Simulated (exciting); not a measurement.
# PbBrF: the Br K edge from the Bethe–Salpeter equation, part 2 of 2

How far do the exchange and direct terms reshape the Br K edge of PbBrF?

exciting sodium; X-ray absorption, core-level Bethe-Salpeter equation, exchange and statically screened direct term, Tamm-Dancoff, all-electron LAPW+lo LDA.

So far. Step 5 (Independent particles): Maxima (height): 2.9 eV (0.76), 7.3 eV (0.53) and 14.6 eV (0.61). Against the singlet run the r.m.s. difference is 37 %. Moving the earlier curve by +1.7 eV leaves 18 %. The highest maximum lies at 2.9 eV (0.76), against 1.1 eV (1.00). Step 6 (Exchange alone): Maxima (height): 2.9 eV (0.76), 7.3 eV (0.53) and 14.6 eV (0.61). The spectrum is that of the independent-particle run within 1 %.

The database entry behind the starting cell is an old determination (1932), so it need not match the best structure at ambient conditions.

### 7. Direct term alone

Level of this step: X-ray absorption, core-level Bethe-Salpeter equation, statically screened direct term alone, Tamm-Dancoff, all-electron LAPW+lo LDA (exciting).

File input.xml:

```
<input>
  <title>PbBrF</title>
  <structure speciespath="." autormt="false" epslat="1.0e-5">
    <crystal>
      <basevect>7.8990551995 0.0000000000 0.0000000000</basevect>
      <basevect>0.0000000000 7.8990551995 0.0000000000</basevect>
      <basevect>0.0000000000 0.0000000000 14.3430212833</basevect>
    </crystal>
    <species speciesfile="Pb.xml" rmt="2.300">
      <atom coord="0.5000000000 0.0000000000 0.8050000000"/>
      <atom coord="0.0000000000 0.5000000000 0.1950000000"/>
    </species>
    <species speciesfile="Br.xml" rmt="2.300">
      <atom coord="0.5000000000 0.0000000000 0.3500000000"/>
      <atom coord="0.0000000000 0.5000000000 0.6500000000"/>
    </species>
    <species speciesfile="F.xml" rmt="2.300">
      <atom coord="0.0000000000 0.0000000000 0.0000000000"/>
      <atom coord="0.5000000000 0.5000000000 0.0000000000"/>
    </species>
  </structure>
  <groundstate do="skip" xctype="LDA_PW" ngridk="4 4 2" rgkmax="7" gmaxvr="14" nempty="8" swidth="0.001" maxscl="100" epsengy="1e-5"/>
  <xs xstype="BSE" ngridk="3 3 2" ngridq="3 3 2" vkloff="0.097 0.273 0.493" rgkmax="7" nempty="48" gqmax="3" lmaxapwwf="5" lmaxemat="2" broad="0.04630" tevout="true">
    <energywindow intv="487.814 489.431" points="439"/>
    <screening screentype="full" nempty="79"/>
    <BSE xas="true" xasspecies="2" xasatom="1" xasedge="K" bsetype="triplet" nstlxas="1 44"/>
    <qpointset>
      <qpoint>0 0 0</qpoint>
    </qpointset>
    <plan>
      <doonly task="bse"/>
    </plan>
  </xs>
</input>
```

On the command line:

```bash
$ OMP_NUM_THREADS=4 exciting
```

Numbers of over 12 decimals in the logs are rounded to 6 here.

Output:

```text
| EXCITING SODIUM started for task bse ( 445)                                  =
Info(bselauncher): Init time:    1.299401
Info(bselauncher): Setting up and diagonalizing BSE Hamiltonian.
Info(bselauncher): Using momentum transfer vectors from list :   1 to  1
Info(bselauncher): Distributing qmt-points over   1 processes.
Info(bselauncher): BSE type: triplet
Info(bselauncher): Momentum transfer list index: iqmt=  1
Info(bselauncher): Momentum transfer: vqmtl=   0.000   0.000   0.000
Info(bse): Inspecting occupations...
[...]
Info(setup_bse_block): Setting up RR part of hamiltonian
Info(setup_bse_block): Triplet spin state
Info(bse): Diagonalizing RR Hamiltonian (TDA)
Info(bse): Invoking Lapack routine ZHEEVR
      1584 eigen solutions found in the interval:
         i1=       1 i2=    1584
Info(bse): Writing excition energies and oscillator strengths to text file.
Info(makespectrum_dist): Making spectrum using formula for coupling with time reversed AR basis.
Info(makespectrum_dist): Using formalism for vanishing momentum transfer.
Info(writederived): Writing quantities derived from the macroscopic dielectric function.
Info(bselauncher): Spectrum finished for iqmt=  1
Info(bselauncher): All done for BSE type triplet
```

The job ended after 4.5 s (4 threads of Arm Neoverse V1, shared host).

Maxima (height): 1.1 eV (1.00), 5.8 eV (0.60) and 11.6 eV (0.57). The spectrum is that of the singlet run within 1 %.

### 8. Another input

In this try the input is made faulty on purpose, to show what that does.

input.xml, as its differences from that of step 7:

```diff
@@ -24,4 +24,4 @@
     <energywindow intv="487.814 489.431" points="439"/>
-    <screening screentype="full" nempty="79"/>
-    <BSE xas="true" xasspecies="2" xasatom="1" xasedge="K" bsetype="triplet" nstlxas="1 44"/>
+    <screening screentype="full" nempty="8"/>
+    <BSE xas="true" xasspecies="2" xasatom="1" xasedge="K" bsetype="singlet" nstlxas="1 44"/>
     <qpointset>
@@ -30,3 +30,6 @@
     <plan>
-      <doonly task="bse"/>
+      <doonly task="scrgeneigvec"/>
+      <doonly task="scrwritepmat"/>
+      <doonly task="screen"/>
+      <doonly task="scrcoulint"/>
     </plan>
```

File input.xml for the last start (plan only):

```
  <plan>
    <doonly task="bse"/>
  </plan>
```

On the command line:

```bash
$ OMP_NUM_THREADS=1 mpirun -n 4 exciting
$ OMP_NUM_THREADS=4 exciting
```

Output:

```text
| EXCITING SODIUM started for task scrgeneigvec ( 401)                         =
One-shot GS runs for BSE calculations
One-shot GS runs for k+qmt/2 grids
Info(xsgeneigvec): Generating eigenvectors for Q-point      1
Using screening GS parameters.
Info(xsgeneigvec): Generation of eigenvectors finished
| EXCITING SODIUM started for task scrwritepmat ( 420)                         =
Info(writepmatxs): Momentum matrix elements finished
Info(scrwritepmat): Momentum matrix elements for screening finished
| EXCITING SODIUM started for task screen ( 430)                               =
[...]
Info(setup_bse_block): Setting up RR part of hamiltonian
Info(setup_bse_block): Singlet spin state
Info(bse): Diagonalizing RR Hamiltonian (TDA)
Info(bse): Invoking Lapack routine ZHEEVR
      1584 eigen solutions found in the interval:
         i1=       1 i2=    1584
Info(bse): Writing excition energies and oscillator strengths to text file.
Info(makespectrum_dist): Making spectrum using formula for coupling with time reversed AR basis.
Info(makespectrum_dist): Using formalism for vanishing momentum transfer.
Info(writederived): Writing quantities derived from the macroscopic dielectric function.
Info(bselauncher): Spectrum finished for iqmt=  1
Info(bselauncher): All done for BSE type singlet
```

It took 2.3 min on 4 MPI ranks.

Wall time by task: scrgeneigvec 8.8 s, scrwritepmat 5 s, screen 31 s, scrcoulint 87 s, bse 3.8 s.

The input has a fault: far too few empty states in the screening. The spectrum differs from the singlet run by 10 % r.m.s. The highest maximum lies at 0.8 eV (1.08), against 1.1 eV (1.00). The first bright state moves from 0.01 to -0.07 eV. Too few states underscreen, so the attraction is too strong.

| E (eV) | first run | this run |
| --- | --- | --- |
| -9.0 | 0.03 | 0.03 |
| -8.0 | 0.03 | 0.03 |
| -7.0 | 0.04 | 0.04 |
| -6.0 | 0.05 | 0.05 |
| -5.0 | 0.06 | 0.07 |
| -4.0 | 0.08 | 0.10 |
| -3.0 | 0.12 | 0.14 |
| -2.0 | 0.19 | 0.23 |
| -1.0 | 0.35 | 0.44 |
| 0.0 | 0.69 | 0.86 |
| 1.0 | 0.99 | 1.07 |
| 2.0 | 0.86 | 0.81 |
| 3.0 | 0.57 | 0.53 |
| 4.0 | 0.45 | 0.44 |
| 5.0 | 0.53 | 0.54 |
| 6.0 | 0.60 | 0.59 |
| 7.0 | 0.52 | 0.50 |
| 8.0 | 0.46 | 0.46 |
| 9.0 | 0.48 | 0.48 |
| 10.0 | 0.51 | 0.51 |
| 11.0 | 0.56 | 0.55 |
| 12.0 | 0.56 | 0.54 |
| 13.0 | 0.54 | 0.51 |
| 14.0 | 0.52 | 0.49 |
| 15.0 | 0.49 | 0.47 |
| 16.0 | 0.46 | 0.43 |
| 17.0 | 0.42 | 0.39 |
| 18.0 | 0.41 | 0.38 |
| 19.0 | 0.36 | 0.33 |

### 9. The levels of theory side by side

```
      level  curve passes 0.15 (eV)  highest maximum (eV)  its height
         IP                    -0.7                   2.9        0.76
        RPA                    -0.7                   2.9        0.76
direct only                    -2.5                   1.1        1.00
    singlet                    -2.5                   1.1        1.00
```

```csv
E (eV),IP,RPA,direct only,singlet
-9.0,0.02,0.02,0.03,0.03
-8.0,0.02,0.02,0.03,0.03
-7.0,0.03,0.03,0.04,0.04
-6.0,0.03,0.03,0.05,0.05
-5.0,0.04,0.04,0.06,0.06
-4.0,0.05,0.05,0.08,0.08
-3.0,0.06,0.06,0.12,0.12
-2.0,0.08,0.08,0.19,0.19
-1.0,0.13,0.13,0.35,0.35
0.0,0.22,0.22,0.69,0.69
1.0,0.40,0.40,0.99,0.99
2.0,0.63,0.63,0.86,0.86
3.0,0.76,0.76,0.57,0.57
4.0,0.58,0.58,0.45,0.45
5.0,0.40,0.40,0.53,0.53
6.0,0.44,0.44,0.60,0.60
7.0,0.52,0.52,0.52,0.52
8.0,0.51,0.51,0.46,0.46
9.0,0.45,0.45,0.48,0.48
10.0,0.45,0.45,0.51,0.51
11.0,0.49,0.49,0.56,0.56
12.0,0.55,0.55,0.56,0.56
13.0,0.58,0.58,0.54,0.54
14.0,0.60,0.60,0.52,0.52
15.0,0.61,0.61,0.49,0.49
16.0,0.60,0.60,0.46,0.46
17.0,0.59,0.59,0.42,0.42
18.0,0.57,0.57,0.41,0.41
19.0,0.57,0.57,0.36,0.36
```

### 10. Summary of results

* absorber and edge: Br K, atom 3
* surroundings: 4 Pb at 3.18 Å, 4 F at 3.38 Å, 1 Pb at 3.45 Å and 4 Br at 3.73 Å (13-fold, site symmetry 4mm)
* first bright state: 0.01 eV from the Kohn–Sham onset, on this mesh
* highest maximum: 1.1 eV
* cost of the BSE run: 12 min on 4 MPI ranks of Arm Neoverse V1, shared host; the last task ran on as many threads

**Reading.** Is a core exciton bound? Undecided on this mesh: the first bright state (over 5 % of the brightest) lies at 0.01 eV from the Kohn–Sham onset and at -0.59 eV from the lowest bare transition of its own mesh. Exchange alone changes the independent-particle spectrum by 0.0 % r.m.s. Leaving exchange out of the full kernel changes the spectrum by 0.0 % r.m.s. Binding energies aren't converged on 18 k points, and fine structure above the first lines is partly noise of the mesh. The kernel cutoff is low for a compact core orbital, so the effect of exchange is a lower bound. The zero comes from the unshifted 4×4×2 ground-state mesh; it is exact only where the band minimum lies on that mesh. The Kohn–Sham onset, 13286 eV, is no photon energy: the scale needs a rigid shift. Bands and screening come from semilocal DFT, whose small gap overscreens. Vibrations and energy-dependent lifetimes are left out. The structure is a published determination, not relaxed.

[Banner, clock and machine lines of the logs are left out without a mark of their own.]

[Logs are printed without paths, hosts, clocks, repeated set-up lines and the standing remarks that a program may print on its own settings, such as how far it seeks lower states.]

[Hosts, paths, dates, database ids (printed as entryN), source tags and the programs' standing remarks are cut or masked in the printed files.]
